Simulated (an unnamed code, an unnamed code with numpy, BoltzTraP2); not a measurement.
# Band extrema and thermoelectric coefficients of PbSe, part 3 of 4

How do electrons and holes move in PbSe? Find the band edges, their curvature and the transport coefficients against doping.

unnamed code; DFT LDA, scalar-relativistic, plane waves, PAW.

So far. Step 5 (Bands over the whole zone): The path shows a direct gap of 1.92 eV (valence top between H0 and Y, conduction bottom between H0 and Y). Step 8 (Curvature at the band edges): The refined gap is 1.055 eV, 551 meV under the value on the ground-state mesh, which misses an extremum. Spin–orbit coupling is left out, and with these heavy atoms it can move the edges and change the masses.

### 9. Boltzmann transport at constant relaxation time

The bands are interpolated by star functions and summed on a fine mesh. With rigid bands and one relaxation time τ, the Seebeck coefficient is free of τ and the conductivities scale with it.

This step: DFT LDA, scalar-relativistic, plane waves, PAW (unnamed code with numpy post-processing).

This step gave:

```yaml
hole_density_of_states_mass_at_300_k: 1.3 m_e, all valleys
electron_density_of_states_mass_at_300_k: 0.766 m_e, all valleys; rough where light
gap_used: 1.055 eV
```

Rigid bands, constant relaxation time; rows that the mesh does not resolve are left out. Transport, by row, the first 40 of 48 rows:

| T (K) | doping (cm^-3, + holes) | mu - E_VBM (eV) | S x (uV/K) | S y (uV/K) | S z (uV/K) | sigma/tau x (1/(Ω m s)) | sigma/tau y (1/(Ω m s)) | sigma/tau z (1/(Ω m s)) | kappa_e/tau x (W/(m K s)) | kappa_e/tau y (W/(m K s)) | kappa_e/tau z (W/(m K s)) | S² sigma/tau x (W/(m K² s)) | S² sigma/tau y (W/(m K² s)) | S² sigma/tau z (W/(m K² s)) | R_H, B along z (cm³/C) | Lorenz number (1e-8 V²/K²) | conductivity mass (m_e) | minority/majority carriers | mean S with tau ~ 1/DOS (uV/K) |
| --- | --- | --- | --- | --- | --- | --- | --- | --- | --- | --- | --- | --- | --- | --- | --- | --- | --- | --- | --- |
| 300 | -1.00e21 | 1.434 | -25 | -267.3 | -25 | 1.10e20 | 9.05e15 | 1.10e20 | 7.91e14 | 3.30e11 | 7.91e14 | 6.88e10 | 6.47e8 | 6.87e10 | -0.00247 | 2.4 | 0.385 | 3.00e-26 | -2.8 |
| 300 | -3.00e20 | 1.254 | -30.5 | -65.6 | -30.5 | 5.20e19 | 1.84e15 | 5.20e19 | 3.79e14 | 1.46e10 | 3.79e14 | 4.85e10 | 7940000 | 4.85e10 | -0.00747 | 2.42 | 0.244 | 1.10e-22 | 21.2 |
| 300 | -1.00e20 | 1.147 | -76.6 | -106.2 | -76.6 | 2.65e19 | 5.83e14 | 2.65e19 | 1.50e14 | 4.02e9 | 1.50e14 | 1.56e11 | 6580000 | 1.56e11 | -0.0222 | 1.89 | 0.159 | 2.00e-20 | -59.9 |
| 300 | -3.00e19 | 1.083 | -168 | -188.2 | -168 | 9.08e18 | 1.71e14 | 9.08e18 | 4.18e13 | 1.01e9 | 4.17e13 | 2.56e11 | 6070000 | 2.56e11 | -0.0617 | 1.53 | 0.14 | 7.90e-19 | -156.4 |
| 300 | -1.00e19 | 1.046 | -260.7 | -276.7 | -260.7 | 3.12e18 | 5.74e13 | 3.12e18 | 1.33e13 | 3.20e8 | 1.33e13 | 2.12e11 | 4400000 | 2.12e11 | -0.199 | 1.43 | 0.136 | 1.00e-17 | -248 |
| 300 | -3.00e18 | 1.012 | -364.1 | -378.5 | -364.2 | 9.45e17 | 1.73e13 | 9.45e17 | 3.92e12 | 93800000 | 3.92e12 | 1.25e11 | 2480000 | 1.25e11 | -0.696 | 1.38 | 0.134 | 1.20e-16 | -351.2 |
| 300 | -1.00e18 | 0.9826 | -458.8 | -472.6 | -458.8 | 3.16e17 | 5.78e12 | 3.16e17 | 1.30e12 | 31100000 | 1.30e12 | 6.65e10 | 1290000 | 6.65e10 | -2.12 | 1.37 | 0.134 | 1.20e-15 | -445.9 |
| 300 | -1.00e17 | 0.9227 | -657.2 | -670.8 | -657.2 | 3.16e16 | 5.79e11 | 3.16e16 | 1.29e11 | 3100000 | 1.29e11 | 1.37e10 | 260000 | 1.37e10 | -21.3 | 1.36 | 0.134 | 1.20e-13 | -644.3 |
| 300 | 1.00e17 | 0.1529 | 663.4 | 579 | 663.3 | 3.04e16 | 2.14e10 | 3.04e16 | 1.26e11 | 44600 | 1.26e11 | 1.34e10 | 7180 | 1.34e10 | 59.1 | 1.38 | 0.139 | 1.20e-13 | 644.9 |
| 300 | 1.00e18 | 0.093 | 464.9 | 380.6 | 464.9 | 3.03e17 | 2.11e11 | 3.03e17 | 1.26e12 | 446000 | 1.26e12 | 6.55e10 | 30500 | 6.56e10 | 5.92 | 1.38 | 0.139 | 1.20e-15 | 446.4 |
| 300 | 3.00e18 | 0.0638 | 370.3 | 286 | 370.2 | 9.08e17 | 6.11e11 | 9.08e17 | 3.80e12 | 1330000 | 3.81e12 | 1.24e11 | 50000 | 1.25e11 | 1.98 | 1.4 | 0.14 | 1.20e-16 | 351.6 |
| 300 | 1.00e19 | 0.0299 | 266.8 | 182.6 | 266.8 | 3.00e18 | 1.82e12 | 3.00e18 | 1.29e13 | 4410000 | 1.30e13 | 2.14e11 | 60600 | 2.14e11 | 0.595 | 1.44 | 0.141 | 1.00e-17 | 247.4 |
| 300 | 3.00e19 | -0.007 | 173.7 | 90.8 | 173.7 | 8.81e18 | 4.02e12 | 8.81e18 | 4.06e13 | 12700000 | 4.06e13 | 2.66e11 | 33100 | 2.66e11 | 0.193 | 1.54 | 0.144 | 8.00e-19 | 152.6 |
| 300 | 1.00e20 | -0.0706 | 80.1 | 10.8 | 80.1 | 2.65e19 | 5.93e12 | 2.65e19 | 1.50e14 | 32900000 | 1.50e14 | 1.70e11 | 698 | 1.70e11 | 0.0949 | 1.88 | 0.16 | 2.10e-20 | 62.3 |
| 300 | 3.00e20 | -0.1878 | 25.7 | 8.6 | 25.7 | 5.72e19 | 5.81e12 | 5.72e19 | 3.79e14 | 49400000 | 3.79e14 | 3.77e10 | 429 | 3.78e10 | 0.015 | 2.21 | 0.222 | 7.40e-23 | -18.7 |
| 300 | 1.00e21 | -0.3354 | 50.7 | 98 | 50.8 | 9.79e19 | 1.48e13 | 9.80e19 | 7.76e14 | 1.16e8 | 7.76e14 | 2.52e11 | 142000 | 2.52e11 | -9.10e-5 | 2.64 | 0.432 | 7.30e-26 | -46.6 |
| 600 | -1.00e21 | 1.416 | -53.4 | -398.5 | -53.3 | 1.05e20 | 8.73e16 | 1.05e20 | 1.53e15 | 6.03e11 | 1.53e15 | 2.99e11 | 1.39e10 | 2.98e11 | -5.27e-4 | 2.43 | 0.403 | 9.60e-14 | 1.6 |
| 600 | -3.00e20 | 1.234 | -76.4 | -469.6 | -76.4 | 4.86e19 | 4.25e15 | 4.86e19 | 6.44e14 | 2.56e11 | 6.44e14 | 2.84e11 | 9.38e8 | 2.84e11 | -0.00289 | 2.21 | 0.261 | 1.10e-11 | -16.2 |
| 600 | -1.00e20 | 1.123 | -137.9 | -419.9 | -137.8 | 2.20e19 | 8.80e14 | 2.20e19 | 2.25e14 | 6.92e10 | 2.25e14 | 4.18e11 | 1.55e8 | 4.18e11 | -0.0133 | 1.7 | 0.192 | 2.80e-10 | -100.3 |
| 600 | -3.00e19 | 1.038 | -233.8 | -461.1 | -233.8 | 7.40e18 | 2.31e14 | 7.40e18 | 6.53e13 | 1.74e10 | 6.53e13 | 4.04e11 | 49200000 | 4.04e11 | -0.0496 | 1.47 | 0.171 | 4.90e-9 | -204.8 |
| 600 | -1.00e19 | 0.9742 | -326.9 | -538.4 | -326.9 | 2.54e18 | 7.48e13 | 2.54e18 | 2.14e13 | 5.47e9 | 2.14e13 | 2.72e11 | 21700000 | 2.72e11 | -0.154 | 1.4 | 0.166 | 5.00e-8 | -299.9 |
| 600 | -3.00e18 | 0.9096 | -430.2 | -636.3 | -430.2 | 7.70e17 | 2.22e13 | 7.70e17 | 6.38e12 | 1.61e9 | 6.38e12 | 1.43e11 | 8990000 | 1.43e11 | -0.519 | 1.38 | 0.165 | 5.80e-7 | -403.8 |
| 600 | -1.00e18 | 0.8521 | -524.7 | -729.3 | -524.7 | 2.58e17 | 7.38e12 | 2.58e17 | 2.13e12 | 5.32e8 | 2.13e12 | 7.09e10 | 3920000 | 7.09e10 | -1.56 | 1.38 | 0.164 | 5.30e-6 | -498.5 |
| 600 | -1.00e17 | 0.7328 | -721.9 | -926.9 | -721.9 | 2.58e16 | 7.37e11 | 2.58e16 | 2.48e11 | 53100000 | 2.48e11 | 1.35e10 | 634000 | 1.35e10 | -15.6 | 1.6 | 0.164 | 5.30e-4 | -695.7 |
| 600 | 1.00e17 | 0.3428 | 725.3 | 560.2 | 725.3 | 2.57e16 | 9.80e9 | 2.57e16 | 2.49e11 | 1190000 | 2.49e11 | 1.35e10 | 3080 | 1.35e10 | 68.7 | 1.61 | 0.164 | 5.30e-4 | 694.7 |
| 600 | 1.00e18 | 0.2235 | 528.1 | 449.7 | 528.1 | 2.57e17 | 9.34e10 | 2.57e17 | 2.13e12 | 620000 | 2.13e12 | 7.16e10 | 18900 | 7.16e10 | 7.23 | 1.38 | 0.165 | 5.30e-6 | 497.2 |
| 600 | 3.00e18 | 0.166 | 433.5 | 356 | 433.5 | 7.68e17 | 2.76e11 | 7.69e17 | 6.40e12 | 1540000 | 6.40e12 | 1.44e11 | 34900 | 1.44e11 | 2.42 | 1.39 | 0.165 | 5.80e-7 | 402.5 |
| 600 | 1.00e19 | 0.1014 | 330.1 | 253 | 330 | 2.54e18 | 8.68e11 | 2.54e18 | 2.15e13 | 5040000 | 2.15e13 | 2.77e11 | 55600 | 2.77e11 | 0.735 | 1.41 | 0.166 | 5.00e-8 | 298.5 |
| 600 | 3.00e19 | 0.0379 | 236.5 | 160.7 | 236.5 | 7.44e18 | 2.23e12 | 7.44e18 | 6.58e13 | 15200000 | 6.58e13 | 4.16e11 | 57600 | 4.16e11 | 0.255 | 1.47 | 0.171 | 4.90e-9 | 203.4 |
| 600 | 1.00e20 | -0.048 | 138.8 | 72.2 | 138.9 | 2.25e19 | 4.66e12 | 2.25e19 | 2.31e14 | 51700000 | 2.31e14 | 4.34e11 | 24300 | 4.35e11 | 0.0897 | 1.71 | 0.188 | 2.80e-10 | 99 |
| 600 | 3.00e20 | -0.162 | 75 | 62.2 | 75 | 5.04e19 | 6.45e12 | 5.05e19 | 7.04e14 | 1.52e8 | 7.04e14 | 2.84e11 | 25000 | 2.84e11 | 0.0249 | 2.33 | 0.251 | 1.00e-11 | 4.7 |
| 600 | 1.00e21 | -0.3084 | 75.6 | 135.3 | 75.6 | 9.65e19 | 1.54e13 | 9.65e19 | 1.60e15 | 3.40e8 | 1.60e15 | 5.52e11 | 282000 | 5.52e11 | 7.72e-4 | 2.75 | 0.438 | 1.80e-13 | -47 |
| 900 | -1.00e21 | 1.386 | -81.6 | -316.2 | -81.6 | 9.81e19 | 1.91e17 | 9.81e19 | 2.06e15 | 5.49e11 | 2.06e15 | 6.53e11 | 1.91e10 | 6.53e11 | -3.14e-4 | 2.33 | 0.43 | 2.30e-9 | -2.9 |
| 900 | -3.00e20 | 1.202 | -121.8 | -494.7 | -121.8 | 4.35e19 | 1.99e16 | 4.35e19 | 8.18e14 | 2.37e11 | 8.18e14 | 6.46e11 | 4.88e9 | 6.46e11 | -0.0011 | 2.09 | 0.291 | 8.30e-8 | -52.9 |
| 900 | -1.00e20 | 1.078 | -191.5 | -606.5 | -191.5 | 1.80e19 | 4.25e15 | 1.80e19 | 2.86e14 | 9.55e10 | 2.86e14 | 6.62e11 | 1.56e9 | 6.61e11 | -0.00387 | 1.76 | 0.234 | 1.20e-6 | -138.3 |
| 900 | -3.00e19 | 0.9683 | -287.5 | -712.9 | -287.5 | 5.91e18 | 1.07e15 | 5.91e18 | 8.59e13 | 3.05e10 | 8.59e13 | 4.88e11 | 5.43e8 | 4.88e11 | -0.0141 | 1.61 | 0.215 | 1.70e-5 | -241.2 |
| 900 | -1.00e19 | 0.8783 | -379.9 | -807.8 | -379.9 | 2.02e18 | 3.38e14 | 2.02e18 | 2.91e13 | 1.04e10 | 2.91e13 | 2.92e11 | 2.21e8 | 2.92e11 | -0.0437 | 1.6 | 0.209 | 1.60e-4 | -335.6 |
| 900 | -3.00e18 | 0.7833 | -480.4 | -911.4 | -480.4 | 6.14e17 | 9.98e13 | 6.14e17 | 1.09e13 | 3.13e9 | 1.09e13 | 1.42e11 | 82900000 | 1.42e11 | -0.147 | 1.97 | 0.207 | 0.0018 | -436.6 |
| 900 | -1.00e18 | 0.6987 | -552.4 | -1005 | -552.4 | 2.11e17 | 3.36e13 | 2.11e17 | 9.72e12 | 1.06e9 | 9.72e12 | 6.44e10 | 33900000 | 6.44e10 | -0.43 | 5.11 | 0.203 | 0.016 | -507.8 |
| 900 | -1.00e17 | 0.568 | -240.6 | -1148 | -240.5 | 5.67e16 | 6.23e12 | 5.67e16 | 2.62e13 | 2.13e8 | 2.62e13 | 3.28e9 | 8220000 | 3.28e9 | -1.58 | 51.3 | - | 0.47 | -191.4 |

Mean of the diagonal. Seebeck coefficient against p-type doping:

| p-type doping (cm^-3) | 300 K (μV/K) | 600 K (μV/K) | 900 K (μV/K) |
| --- | --- | --- | --- |
| 1.0e17 | 635 | 670 | -243 |
| 1.0e18 | 437 | 502 | -23.6 |
| 3.0e18 | 342 | 408 | 133 |
| 1.0e19 | 239 | 304 | 310 |
| 3.0e19 | 146 | 211 | 272 |
| 1.0e20 | 57 | 117 | 189 |
| 3.0e20 | 20 | 70.7 | 142 |
| 1.0e21 | 66.5 | 95.5 | 143 |

The density of states has structure finer than the step of the table below, so its rows give means over 0.2 eV, whole bins alone (the curve runs from -1.5 to 2.54 eV). Peaks (eV: height): -1.48: 4.29, -0.92: 3.29, -0.74: 5.57, -0.70: 4.48, -0.40: 6.05, 1.70: 9.23, 2.32: 4.1.

Density of states against energy, zero at the valence-band maximum; means over each step:

| energy (eV) | density of states (states/eV/cell) |
| --- | --- |
| -1.4 | 3.05 |
| -1.2 | 2.03 |
| -1.0 | 1.76 |
| -0.8 | 3.89 |
| -0.6 | 2.91 |
| -0.4 | 3.23 |
| -0.2 | 0.553 |
| 0.0 | 0.143 |
| 0.2 | 0 |
| 0.4 | 0 |
| 0.6 | 0 |
| 0.8 | 0 |
| 1.0 | 0.0346 |
| 1.2 | 0.432 |
| 1.4 | 0.948 |
| 1.6 | 4.42 |
| 1.8 | 3.26 |
| 2.0 | 1.68 |
| 2.2 | 2.06 |
| 2.4 | 3.20 |

The hot, lightly doped rows show conduction by both carriers. Its onset is set by the gap, which a semilocal level does not get right.

Settings: bands on 12×12×12 points, 1724 star functions (5 a point), sums on 90×90×90; no shift of the gap.

The thermal density-of-states mass of electrons, 0.77 mₑ, differs from 3.4 mₑ from the curvature and the valley count: the parabola holds only over less than kT, as along a flat, narrow band, or the sum near the edge is coarse.

### 10. The same bands in BoltzTraP2

A public code on the same bands checks the own sums.

This step: DFT LDA, scalar-relativistic, plane waves, PAW; rigid bands, constant relaxation time (BoltzTraP2 26.3.1).

The run is started by

```
$ btp2 -vv -n 2 interpolate -m 3 -e -0.2 -E 0.2 boltztrap.boltztrap
$ btp2 -vv -n 2 integrate interpolation.bt2 300:801:250
```

Numbers of over 12 decimals in the logs are rounded to 6 here.

The program printed:

```text
[... loader messages cut ...]
INFO    │ successfully loaded a VASP calculation
INFO    │ Fermi energy: 0.102443
INFO    │ Number of independent second-order linear response tensors: 3
INFO    │ Nvalence (before BANDANA) = 60.0
INFO    │ BANDANA output
INFO    │ 24 -0.090189 0.00201759 True
INFO    │ 25 -0.090188 0.013698 True
INFO    │ 26 -0.040713 0.036770 True
INFO    │ 27 -0.040712 0.042313 True
INFO    │ 28 0.00753627 0.071782 True
INFO    │ 29 0.016198 0.082682 True
INFO    │ 30 0.122201 0.210386 True
INFO    │ 31 0.130873 0.238569 True
INFO    │ 32 0.162169 0.263945 True
INFO    │ 33 0.163925 0.264623 True
INFO    │ 34 0.179616 0.282983 True
INFO    │ 35 0.183131 0.283516 True
INFO    │ 36 0.252775 0.318357 True
INFO    │ 37 0.276928 0.321614 True
INFO    │ 38 0.288489 0.357309 True
INFO    │ 39 0.300644 0.382889 True
INFO    │ Nvalence (after BANDANA chops off low and high lying bands) = 12.0
INFO    │ there are 280 irreducible k points in the input
INFO    │ 840 irreducible k points have been requested
INFO    │ 8 unique rotations
INFO    │ 6720 total k points in the sphere
INFO    │ 1004 irreducible k points have been generated
INFO    │ the interpolation took 0.0965 s
INFO    │ about to save the results to <dir>
INFO    │ saving the results took 0.0613 s
INFO    │ successfully loaded a BT2 calculation
INFO    │ Fermi energy: 0.102443
INFO    │ sucessfully loaded interpolation.bt2
INFO    │ rebuilding the bands took 0.419 s
INFO    │ computing the DOS took 0.266 s
INFO    │ smoothing the DOS took 0.000658 s
INFO    │ Temperatures: [300. 550. 800.]
INFO    │ Fermi level from DFT: 0.102443
INFO    │ Refined Fermi level: 0.102212
INFO    │ Intrinsic chemical potential for each T: [0.10221199 0.10221199 0.10221199]
INFO    │ Chemical potentials: [-6.62961909e-02 -6.58215200e-02 -6.53468491e-02 -6.48721781e-02
INFO    │  ...
INFO    │ computing the FD moments took 0.272 s
INFO    │ trace output file: interpolation.trace
INFO    │ conductivity/seebeck output file: interpolation.condtens
INFO    │ Hall coefficient output file: interpolation.halltens
INFO    │ JSON output file: interpolation.btj
```

It took 4.6 s on 2 threads of Intel Xeon Platinum 8488C (Sapphire Rapids), shared host; peak memory 1.3 GiB; 5.3 s of CPU time.

(Part 3 of 4 ends here.)

[Launcher and loader lines and one remark on files are left out of these logs.]

[Logs are printed without paths, hosts, clocks, repeated set-up lines and the standing remarks that a program may print on its own settings, such as how far it seeks lower states.]

[Hosts, paths, dates, database ids (printed as entryN), source tags and the programs' standing remarks are cut or masked in the printed files.]
